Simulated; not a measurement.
Computed results, one entry a study.

**Mn3Sn: which magnetic order is lowest**

It takes space group P6_3/mmc (No. 194, hexagonal). Conventional cell: a = 5.670 Å, b = 5.670 Å, c = 4.530 Å, α = 90.00°, β = 90.00°, γ = 120.00°. Nearest to Mn lie 4 Sn at 2.79 to 2.84 Å and 8 Mn at 2.80 to 2.84 Å. Sn has 12 Mn at 2.79 to 2.84 Å nearest. Farther neighbours are not listed.

```yaml
method: PBE; plane-wave spin-polarised DFT, collinear, PAW, self-consistent single point; PAW set soft_1 (and 1 further level or step)
program: unnamed code
settings_of_one_run: cutoff 420 eV, 8×8×8 k-mesh, Fermi-Dirac occupations, smearing width 0.05 eV, search for lower states off, start orbitals atoms, PAW set soft 1
cost: 7 runs, 88 min in all on 4 threads of Arm Neoverse V2, shared host (the runs of this entry)
notes: Functional: PBE. The cell is a database entry; whether it is the phase that this substance takes at low temperature was not checked, so the results belong to this structure alone. The program’s own search for lower states was off in the run that this rests on.
lowest_state_found: antiferromagnetic (initial antiferro ++−+−−)
largest_site_moment_in_that_state: 3.20 μB
net_moment_a_cell_in_that_state: 0 μB
next_state: antiferromagnetic, 24.7 meV a magnetic atom higher
```

Of the runs that finished, the antiferromagnetic state from the start «antiferro ++−+−−» lies lowest, with moments up to 3.20 μB, 25 meV a magnetic atom below the next, another antiferromagnetic state. The moment on Mn6 and its copies runs from 2.96 to 3.45 μB over the orders, a modest change.

[Logs and program files are shortened in this print: banners, set-up blocks, solver, clock and traceback lines can be left out without a mark of their own.]

[Logs are printed without paths, hosts, clocks, repeated set-up lines and the standing remarks that a program may print on its own settings, such as how far it seeks lower states.]

[Hosts, paths, dates, database ids (printed as entryN), source tags and the programs' standing remarks are cut or masked in the printed files.]

[Where a cell is said to come from a database of computed structures, the database is the Materials Project.]
